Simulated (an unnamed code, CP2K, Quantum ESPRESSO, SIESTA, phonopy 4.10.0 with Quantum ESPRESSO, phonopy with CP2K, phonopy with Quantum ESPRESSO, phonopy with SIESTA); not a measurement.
## SiO2 (I-42d): frozen phonons in the unit cell

Is this structure of SiO2 (I-42d) stable at the zone centre, and do the programs agree?

Calculated with Quantum ESPRESSO 7.5; DFT LDA, plane waves, GBRV ultrasoft pseudopotentials (first level).

**1. Set-up**

The structure is tetragonal, space group I-42d (No. 122). The conventional cell has a = 4.748 Å, b = 4.748 Å, c = 7.488 Å, α = 90.00°, β = 90.00°, γ = 90.00°. Si has 4 O at 1.62 Å nearest. Nearest to O lie 2 Si at 1.62 Å. Farther neighbours and most contacts between anions are not listed.

As a file:

```cif
data_structure
_symmetry_space_group_name_H-M 'I-42d'
_symmetry_Int_Tables_number 122
_cell_length_a 4.7481
_cell_length_b 4.7481
_cell_length_c 7.4880
_cell_angle_alpha 90.000
_cell_angle_beta 90.000
_cell_angle_gamma 90.000
_cell_volume 168.81
loop_
_atom_site_label
_atom_site_type_symbol
_atom_site_symmetry_multiplicity
_atom_site_Wyckoff_symbol
_atom_site_fract_x
_atom_site_fract_y
_atom_site_fract_z
_atom_site_occupancy
Si1 Si 4 a 0.00000 0.00000 0.00000 1
O1 O 8 d 0.25000 0.62338 0.37500 1
```

**2. A probe with smearing**

A cheap run with smearing and empty bands tells whether the crystal has a gap, which sets the smearing width and the k meshes later on.

This step: DFT LDA, scalar-relativistic, plane waves, PAW (unnamed code).

Input file input.yaml:

```yaml
crystal:
  lattice:
    - [-2.37405, 2.37405, 3.744]
    - [2.37405, -2.37405, 3.744]
    - [2.37405, 2.37405, -3.744]
  atoms:
    - { symbol: Si, position: [0.0, 0.0, 0.0] }
    - { symbol: Si, position: [0.75, 0.25, 0.5] }
    - { symbol: O, position: [0.99838, 0.625, 0.87338] }
    - { symbol: O, position: [0.375, 0.24838, 0.37338] }
    - { symbol: O, position: [0.75162, 0.125, 0.12662] }
    - { symbol: O, position: [0.875, 0.00162, 0.62662] }
kpoints:
  mp_grid: { grid: [6, 6, 6] }
hamiltonian:
  xc: lda
scf:
  occupations: { method: gaussian, width: 0.1 }
output:
  forces: true
  stress: true
  eigenvalues: true
```

The run is started by

```console
dft run input.yaml --threads 4 --pin off --max-ram 9216MiB --backend cpu --events-out ev --progress --plain --runs-dir out
```

Numbers of over 12 decimals in the logs are rounded to 6 here.

What it wrote:

```text
Engine: dft, x86_64-unknown-linux-gnu
Pseudopotentials: kind: paw
Pseudopotential: Si, paw, valence charge 4, recommended cutoff 420 eV (normal), Si.paw
Pseudopotential: O, paw, valence charge 6, recommended cutoff 420 eV (normal), O.paw
Functional definition: SPW92
  exchange = slater_x
  correlation = pw_c
Crystal: 6 atoms, lattice volume = 84.406 Å³
Basis set: ecut = 420 eV, 1637 PW (Γ)
Bands: 22, of which v1, the nominal top of the filled ones, is band 16 counted from 1 (15 counted from 0)
Symmetry: 8 space group operations
Space group: I-42d (ITA 122), of the structure as read, at distance tolerance 4.4e-5 Å
k-points: 30 of 216 (time reversal used)
Non-local potential: Si, projectors of the file, l = 0: 2, l = 1: 2, l = 2: 2
Non-local potential: O, projectors of the file, l = 0: 2, l = 1: 2, l = 2: 1
PAW form: soft (Blöchl's): semilocal exchange-correlation on the pseudo side does not see the compensation charge
[...]
atom   1  Si    -0.00000000    -0.00000000     0.00000000
  atom   2  Si     0.00000000     0.00000000     0.00000000
  atom   3  O     -0.00000000    -0.28793360    -0.00000000
  atom   4  O     -0.28793360    -0.00000000     0.00000000
  atom   5  O     -0.00000000     0.28793360     0.00000000
  atom   6  O      0.28793360     0.00000000    -0.00000000
  max |Σ_I F_I| component: 6.25e-17 eV/Å
--- Stress (GPa, compression-positive) ---
       -2.265175       0.000000       0.000000
        0.000000      -2.265175       0.000000
        0.000000       0.000000      -4.284310
  P = ⅓ Tr σ = -2.9382 GPa (-29.382 kbar)
--- Band table (eV; the first three rows and the last of 30) ---
  k-point 0: bands = [... 12 lower, -0.4971, -0.2041, 0.8297, 0.8297, 6.6475, 9.2827, 11.9279, 11.9279, ... 1 higher]
  k-point 1: bands = [... 12 lower, -0.5103, -0.0398, 0.7795, 0.7843, 7.2848, 9.7103, 11.0974, 11.6937, ... 1 higher]
  k-point 2: bands = [... 12 lower, -0.3038, 0.1712, 0.6651, 0.6797, 8.7149, 10.5869, 10.6000, 10.9892, ... 1 higher]
  k-point 29: bands = [... 12 lower, -0.6729, -0.6729, 0.7255, 0.7255, 9.6215, 9.6215, 10.3022, 10.3022, ... 1 higher]
[key lines of the parts left out:]
SCF converged after 6 iterations
Free energy (F): -3445.323727 eV
Fermi energy:    3.739213 eV
```

Wall time 1.5 s (4 threads of Intel Xeon 6975P-C (Granite Rapids), shared host); peak memory 0.38 GiB.

Worked out from the results:

- pressure: -2.938 GPa
- gap on the k-mesh: 5.818 eV
- volume per atom: 14.07 Å³

A gap of 5.8 eV opens on this mesh, so the crystal is taken as an insulator; the start stands at -2.9 GPa.

**3. The level's own cell, Quantum ESPRESSO LDA**

A level has its own equilibrium cell, which is sought here; levels that aren't relaxed below take the first one's cell. Plane waves with GBRV ultrasoft potentials: the basis doesn't move with the atoms and converges with the cutoff.

This step: DFT LDA, plane waves, GBRV ultrasoft pseudopotentials (Quantum ESPRESSO 7.5).

Input file relax.py:

```python
import os
import numpy as np
from ase.io import read, write
from ase.calculators.espresso import Espresso, EspressoProfile
from ase.constraints import FixSymmetry
from ase.optimize import BFGS
from ase.filters import FrechetCellFilter

def calculator(label):
    return Espresso(profile=EspressoProfile(command='mpirun -n 4 pw.x -nk 4', pseudo_dir=os.path.abspath('pseudo')), directory=label,
                    pseudopotentials={'Si': 'Si.upf', 'O': 'O.upf'}, kpts=(6, 6, 6),
                    input_data=dict(ecutwfc=61.0, ecutrho=366.0, occupations='smearing', smearing='gaussian', degauss=0.002, conv_thr=1e-10,
                                    mixing_beta=0.7, electron_maxstep=200, tprnfor=True, tstress=True))

atoms = read('POSCAR')
atoms.set_constraint(FixSymmetry(atoms, symprec=1e-3))
atoms.calc = calculator('relax')
opt = BFGS(FrechetCellFilter(atoms), trajectory='relax.traj')
if not opt.run(fmax=0.002, steps=80):
    raise RuntimeError('relaxation not converged')
print('cell', atoms.cell.cellpar().round(4), 'volume per atom', round(atoms.get_volume() / len(atoms), 4))
```

Input file POSCAR:

```
Si O 
 1.0000000000000000
    -2.3740500000000000    2.3740500000000000    3.7440000000000002
     2.3740500000000000   -2.3740500000000000    3.7440000000000002
     2.3740500000000000    2.3740500000000000   -3.7440000000000002
 Si  O  
   2   4
Direct
  0.0000000000000000 -0.0000000000000000  0.0000000000000000
  0.7499999999999999  0.2500000000000000  0.4999999999999999
  0.9983800000000003  0.6250000000000001  0.8733800000000002
  0.3749999999999999  0.2483800000000001  0.3733800000000000
  0.7516200000000000  0.1250000000000000  0.1266200000000000
  0.8750000000000000  0.0016200000000001  0.6266200000000000
```

The run is started by

```console
python relax.py
```

What it wrote:

```text
[banners, grids, parts of the stress and lines that vanish by symmetry left out]
[clock times left out]
Step          Energy          fmax
BFGS:    0    -2028.387570        0.349221
BFGS:    1    -2028.393157        0.294705
BFGS:    2    -2028.402417        0.094981
BFGS:    3    -2028.402795        0.097397
[...]
BFGS:   13    -2028.431707        0.005363
BFGS:   14    -2028.431703        0.000364
cell [  5.0351   5.0351   5.0351 121.5607 121.5607  87.3174] volume per atom 14.6711
```

Relaxation path:

```tsv
step	energy less that of the first step (eV)	largest force (eV/Å)	volume (Å³)
1	0.0000	0.2542	84.41
2	-0.0056	0.2002	84.27
3	-0.0148	0.0005	83.76
4	-0.0152	0.0020	83.77
5	-0.0332	0.0468	84.56
6	-0.0362	0.0050	85.03
7	-0.0367	0.0240	85.22
8	-0.0369	0.0359	85.29
9	-0.0375	0.0554	85.50
10	-0.0386	0.0743	85.91
11	-0.0406	0.0823	86.68
12	-0.0426	0.0637	87.53
13	-0.0439	0.0265	88.01
14	-0.0441	0.0031	88.05
15	-0.0441	0.0000	88.03
```

```tsv
conventional cell, symmetrised	before	after	change
a (Å)	4.748	4.916	+3.5 %
b (Å)	4.748	4.916	+3.5 %
c (Å)	7.488	7.285	-2.7 %
volume (Å³/atom)	14.07	14.67	+4.3 %
```

The atoms that moved most (Å, as changes of fractional coordinates times the final cell):

```tsv
atom	dx	dy	dz	length
O4	-0.106	0.000	0.000	0.106
O3	0.000	-0.106	0.000	0.106
O5	0.000	0.106	0.000	0.106
O6	0.106	0.000	0.000	0.106
```

The relaxed structure:

```
Si O
1.0
    -2.45791    2.45791    3.64269
     2.45791   -2.45791    3.64269
     2.45791    2.45791   -3.64269
Si O
2 4
Cartesian
  0.0000 0.0000 0.0000
  0.0000 2.4579 1.8213
  1.2290 2.9580 2.7320
  0.5001 1.2290 0.9107
  -1.2290 1.9578 2.7320
  -0.5001 3.6869 0.9107
```

Worked out from the results:

* volume per atom: 14.67 Å³

The cutoff is raised for this step, since the stress converges more slowly than the forces and a low one would shrink the cell.

**4. Displaced cells, Quantum ESPRESSO LDA (own cell)**

At the zone centre all cells move alike, so single atoms of the unit cell are moved, by 0.02 Å along the few directions that symmetry leaves unlike.

Input file forces.py:

```python
import os
import numpy as np
from ase.io import read, write
from ase.calculators.espresso import Espresso, EspressoProfile
from glob import glob

def calculator(label):
    return Espresso(profile=EspressoProfile(command='mpirun -n 4 pw.x -nk 4', pseudo_dir=os.path.abspath('pseudo')), directory=label,
                    pseudopotentials={'Si': 'Si.upf', 'O': 'O.upf'}, kpts=(6, 6, 6),
                    input_data=dict(ecutwfc=45.0, ecutrho=270.0, occupations='smearing', smearing='gaussian', degauss=0.002, conv_thr=1e-10,
                                    mixing_beta=0.7, electron_maxstep=200, tprnfor=True, tstress=False))

forces = []
for name in sorted(glob('POSCAR-*')):
    atoms = read(name, format='vasp')
    atoms.calc = calculator(name.replace('POSCAR', 'disp'))
    forces.append(atoms.get_forces())
    print(name, 'energy', round(atoms.get_potential_energy(), 6), 'eV  largest force', round(float(abs(forces[-1]).max()), 5), 'eV/A', flush=True)
np.save('forces.npy', np.array(forces))
```

Input file POSCAR:

```
Si O 
 1.0000000000000000
    -2.4579098000000008    2.4579097999999973    3.6426894999999986
     2.4579097999999990   -2.4579097999999981    3.6426894999999981
     2.4579097999999995    2.4579097999999973   -3.6426894999999990
 Si  O  
   2   4
Direct
  0.0000000000000000  0.0000000000000000  0.0000000000000000
  0.7499999999999999  0.2500000000000000  0.5000000000000000
  0.9767357999999999  0.6250000000000001  0.8517357999999999
  0.3749999999999999  0.2267358000000000  0.3517358000000000
  0.7732642000000000  0.1249999999999999  0.1482642000000000
  0.8749999999999998  0.0232641999999999  0.6482641999999998
```

Input file displace.py:

```python
import phonopy
from phonopy.interface.calculator import read_crystal_structure, write_supercells_with_displacements

cell, info = read_crystal_structure('POSCAR', interface_mode='vasp')
ph = phonopy.Phonopy(cell, supercell_matrix=[1, 1, 1], primitive_matrix='P')
ph.generate_displacements(distance=0.02)
write_supercells_with_displacements('vasp', ph.supercell, ph.supercells_with_displacements)
ph.save('phonopy_disp.yaml')
print(len(ph.supercells_with_displacements), 'displaced supercells of', len(ph.supercell), 'atoms')
```

The run is started by

```console
python displace.py
python forces.py
```

What it wrote:

```text
POSCAR-001 energy -2028.382522 eV  largest force 0.63897 eV/A
POSCAR-002 energy -2028.382171 eV  largest force 0.66326 eV/A
POSCAR-003 energy -2028.390237 eV  largest force 0.09947 eV/A
POSCAR-004 energy -2028.390197 eV  largest force 0.10145 eV/A
POSCAR-005 energy -2028.382834 eV  largest force 0.76821 eV/A
POSCAR-006 energy -2028.383189 eV  largest force 0.73754 eV/A
```

The largest force components lie between 0.099 and 0.77 eV/Å. The forces are taken at 45 Ry, well under the cutoff of the relaxation, so they carry a larger basis error.

**5. Force constants by phonopy, Quantum ESPRESSO LDA (own cell)**

Forces over shifts give the constants, symmetry fills in the rest, and the drift of the forces is removed so that the acoustic modes vanish at Γ.

Input file phonons.py:

```python
import numpy as np
import phonopy

ph = phonopy.load('phonopy_disp.yaml', produce_fc=False, is_nac=False)
f = np.load('forces.npy')
ph.forces = f - f.mean(axis=1, keepdims=True)
ph.produce_force_constants()
ph.symmetrize_force_constants()
ph.run_qpoints([[0, 0, 0]])
print('THz', np.round(ph.qpoints.frequencies[0], 3))
ph.set_irreps([0, 0, 0], degeneracy_tolerance=0.05)
ph.show_irreps()
```

The run is started by

```console
python phonons.py
```

What it wrote:

```text
THz [-0.     0.     0.     4.157  4.157 10.233 10.721 12.509 12.772 13.425
 13.425 23.065 23.533 23.533 32.302 32.63  32.63  33.545]

-------------------------------
  Irreducible representations
-------------------------------
q-point: [0. 0. 0.]
Point group: -42m
Point group at q-point: -42m

Original rotation matrices:

     1         2         3         4         5         6
 --------  --------  --------  --------  --------  --------
  1  0  0   0 -1  0   0  1 -1  -1  0  1  -1  0  0   0  1  0
  0  1  0   0 -1  1   1  0 -1  -1  0  0  -1  0  1   1  0  0
  0  0  1   1 -1  0   0  0 -1  -1  1  0  -1  1  0   0  0  1

     7         8
 --------  --------
  0 -1  1   1  0 -1
  0 -1  0   0  1 -1
  1 -1  0   0  0 -1

Transformation matrix:

-0.500  0.500  0.500
 0.500 -0.500  0.500
 0.500  0.500 -0.500

Rotation matrices after transformation matrix:

     E        S4        C2z       S4        C2'       sgd
 --------  --------  --------  --------  --------  --------
  1  0  0   0  1  0  -1  0  0   0 -1  0   1  0  0   0  1  0
  0  1  0  -1  0  0   0 -1  0   1  0  0   0 -1  0   1  0  0
  0  0  1   0  0 -1   0  0  1   0  0 -1   0  0 -1   0  0  1

    C2'       sgd
 --------  --------
 -1  0  0   0 -1  0
  0  1  0  -1  0  0
  0  0 -1   0  0  1

Character table:

  1 (  -0.000): Not found. Try adjusting tolerance value in IRREPS.
    ( 3,   0.0) ( 1, 180.0) ( 1, 180.0) ( 1, 180.0) ( 1, 180.0) ( 1,   0.0)
    ( 1, 180.0) ( 1,   0.0)

  4 (   4.157): E
    ( 2,   0.0) ( 0,   0.0) ( 2, 180.0) ( 0,   0.0) ( 0,   0.0) ( 0,   0.0)
    ( 0,   0.0) ( 0,   0.0)

  6 (  10.233): A1
    ( 1,   0.0) ( 1,   0.0) ( 1,   0.0) ( 1,   0.0) ( 1,   0.0) ( 1,   0.0)
    ( 1,   0.0) ( 1,   0.0)

  7 (  10.721): A2
    ( 1,   0.0) ( 1,   0.0) ( 1,   0.0) ( 1,   0.0) ( 1, 180.0) ( 1, 180.0)
    ( 1, 180.0) ( 1, 180.0)

  8 (  12.509): B1
    ( 1,   0.0) ( 1, 180.0) ( 1,   0.0) ( 1, 180.0) ( 1,   0.0) ( 1, 180.0)
    ( 1,   0.0) ( 1, 180.0)

  9 (  12.772): B2
    ( 1,   0.0) ( 1, 180.0) ( 1,   0.0) ( 1, 180.0) ( 1, 180.0) ( 1,   0.0)
    ( 1, 180.0) ( 1,   0.0)

 10 (  13.425): E
    ( 2,   0.0) ( 0,   0.0) ( 2, 180.0) ( 0,   0.0) ( 0,   0.0) ( 0,   0.0)
    ( 0,   0.0) ( 0,   0.0)

 12 (  23.065): B1
    ( 1,   0.0) ( 1, 180.0) ( 1,   0.0) ( 1, 180.0) ( 1,   0.0) ( 1, 180.0)
    ( 1,   0.0) ( 1, 180.0)

 13 (  23.533): E
    ( 2,   0.0) ( 0,   0.0) ( 2, 180.0) ( 0,   0.0) ( 0,   0.0) ( 0,   0.0)
    ( 0,   0.0) ( 0,   0.0)

 15 (  32.302): B2
    ( 1,   0.0) ( 1, 180.0) ( 1,   0.0) ( 1, 180.0) ( 1, 180.0) ( 1,   0.0)
    ( 1, 180.0) ( 1,   0.0)

 16 (  32.630): E
    ( 2,   0.0) ( 0,   0.0) ( 2, 180.0) ( 0,   0.0) ( 0,   0.0) ( 0,   0.0)
    ( 0,   0.0) ( 0,   0.0)

 18 (  33.545): A2
    ( 1,   0.0) ( 1,   0.0) ( 1,   0.0) ( 1,   0.0) ( 1, 180.0) ( 1, 180.0)
    ( 1, 180.0) ( 1, 180.0)
```

Numbers from this step:

| Property | Result |
| --- | --- |
| highest optical zone-centre mode (no LO-TO term) | 1119 cm⁻¹ |
| lowest optical zone-centre mode | 138.7 cm⁻¹ |

No LO-TO term; unit eigenvectors of the mass-weighted matrix. The modes at Γ (shares of kinetic energy by element, %):

```tsv
mode	frequency (cm⁻¹)	Si %	O %
1	0.0	47	53
2	0.0	47	53
3	0.0	47	53
4	138.7	2	98
5	138.7	2	98
6	341.3	0	100
7	357.6	0	100
8	417.2	12	88
9	426.0	30	70
10	447.8	42	58
11	447.8	42	58
12	769.4	88	12
13	785.0	85	15
14	785.0	85	15
15	1077.5	24	76
16	1088.4	24	76
17	1088.4	24	76
18	1118.9	0	100
```

Displacements in mode 4 (138.7 cm⁻¹), the largest set to 1:
```
Si1 -0.02 -0.15  0.00
Si2 -0.13  0.08  0.00
O3   0.72 -0.28 -1.00
O4  -0.59  0.34 -0.48
O5   0.72 -0.28  1.00
O6  -0.59  0.34  0.48
```

Displacements in mode 8 (417.2 cm⁻¹), the largest set to 1:
```
Si1  0.00  0.00 -0.39
Si2  0.00  0.00  0.39
O3   0.00  1.00  0.00
O4  -1.00  0.00  0.00
O5   0.00 -1.00  0.00
O6   1.00  0.00  0.00
```

The lowest optical mode at Γ lies at 139 cm⁻¹.

**6. The level's own cell, CP2K LDA DZVP-MOLOPT-SR-GTH**

A level has its own equilibrium cell, which is sought here; levels that aren't relaxed below take the first one's cell. Gaussian orbitals (DZVP-MOLOPT-SR-GTH) carry the states and a plane-wave grid the density; both limit the forces.

This step: DFT LDA, Gaussian and plane waves, DZVP-MOLOPT-SR-GTH basis, GTH pseudopotentials (CP2K 2026.2).

Input file relax.py:

```python
import os
import numpy as np
from ase.io import read, write
from ase.units import Rydberg
from ase.calculators.cp2k import CP2K
from ase.constraints import FixSymmetry
from ase.optimize import BFGS
from ase.filters import FrechetCellFilter

INP = '''&FORCE_EVAL
 &DFT
  &XC
   &XC_FUNCTIONAL PADE
   &END
  &END
  &MGRID
   REL_CUTOFF 60
  &END
  &QS
   EPS_DEFAULT 1E-12
  &END
  &KPOINTS
   SCHEME MONKHORST-PACK 6 6 6
   GAMMA_CENTERED T
  &END
  &SCF
   EPS_SCF 2E-8
   SCF_GUESS ATOMIC
   ADDED_MOS 12
   &DIAGONALIZATION
   &END
   &MIXING
    METHOD BROYDEN_MIXING
    ALPHA 0.2
    NBUFFER 10
   &END
   &SMEAR
    METHOD FERMI_DIRAC
    ELECTRONIC_TEMPERATURE 300
   &END
  &END
 &END
&END'''

def calculator(label):
    return CP2K(command='mpirun -n 4 cp2k.psmp -s', label=label, xc=None, basis_set='DZVP-MOLOPT-SR-GTH', basis_set_file='BASIS_MOLOPT',
                potential_file='GTH_POTENTIALS', pseudo_potential='GTH-PADE', cutoff=1200 * Rydberg, max_scf=200,
                stress_tensor=True, print_level='MEDIUM', inp=INP)

atoms = read('POSCAR')
atoms.set_constraint(FixSymmetry(atoms, symprec=1e-3))
atoms.calc = calculator('relax')
opt = BFGS(FrechetCellFilter(atoms), trajectory='relax.traj')
if not opt.run(fmax=0.002, steps=80):
    raise RuntimeError('relaxation not converged')
print('cell', atoms.cell.cellpar().round(4), 'volume per atom', round(atoms.get_volume() / len(atoms), 4))
```

POSCAR is that of step 4.

The run is started by

```console
python relax.py
```

What it wrote:

```text
[clock times left out]
Step          Energy          fmax
BFGS:    0    -1968.573881        0.076141
BFGS:    1    -1968.574297        0.072676
BFGS:    2    -1968.583963        0.230794
BFGS:    3    -1968.585957        0.187630
BFGS:    4    -1968.591188        0.092697
BFGS:    5    -1968.595896        0.049980
[...]
BFGS:   12    -1968.602545        0.047103
BFGS:   13    -1968.603027        0.014499
BFGS:   14    -1968.603077        0.001612
cell [  4.9514   4.9514   4.9514 122.6195 122.6195  85.5198] volume per atom 13.6941
```

The steps of the relaxation:

```tsv
step	energy less that of the first step (eV)	largest force (eV/Å)	volume (Å³)
1	0.0000	0.0761	88.03
2	-0.0004	0.0727	88.00
3	-0.0101	0.1237	86.36
4	-0.0121	0.0821	86.39
5	-0.0173	0.0059	85.77
6	-0.0220	0.0396	84.41
7	-0.0237	0.0229	83.38
8	-0.0240	0.0045	83.11
9	-0.0241	0.0033	83.05
10	-0.0246	0.0272	82.86
11	-0.0255	0.0510	82.65
12	-0.0272	0.0674	82.40
13	-0.0287	0.0486	82.21
14	-0.0291	0.0150	82.14
15	-0.0292	0.0013	82.16
```

```tsv
conventional cell, symmetrised	before	after	change
a (Å)	4.916	4.754	-3.3 %
b (Å)	4.916	4.754	-3.3 %
c (Å)	7.285	7.271	-0.2 %
volume (Å³/atom)	14.67	13.69	-6.7 %
```

The atoms that moved most (Å, as changes of fractional coordinates times the final cell):

```tsv
atom	dx	dy	dz	length
O3	0.000	0.116	0.000	0.116
O6	-0.116	0.000	0.000	0.116
O5	0.000	-0.116	0.000	0.116
O4	0.116	0.000	0.000	0.116
```

The relaxed structure:

```
Si O
1.0
    -2.37705    2.37705    3.63536
     2.37705   -2.37705    3.63536
     2.37705    2.37705   -3.63536
Si O
2 4
Direct
  0.00000 0.00000 0.00000
  0.75000 0.25000 0.50000
  0.00123 0.62500 0.87623
  0.37500 0.25123 0.37623
  0.74877 0.12500 0.12377
  0.87500 0.99877 0.62377
```

Worked out from the results:

```yaml
volume_per_atom: 13.69 Å³
```

Its volume is 6.7 % below that of the first level, more than one functional should allow: the basis or the potentials of one of the two are at fault.

[end of part 1 of 2]

[Host names and launcher messages were left out of these logs when they were recorded.]

[Logs are printed without paths, hosts, clocks, repeated set-up lines and the standing remarks that a program may print on its own settings, such as how far it seeks lower states.]

[Hosts, paths, dates, database ids (printed as entryN), source tags and the programs' standing remarks are cut or masked in the printed files.]
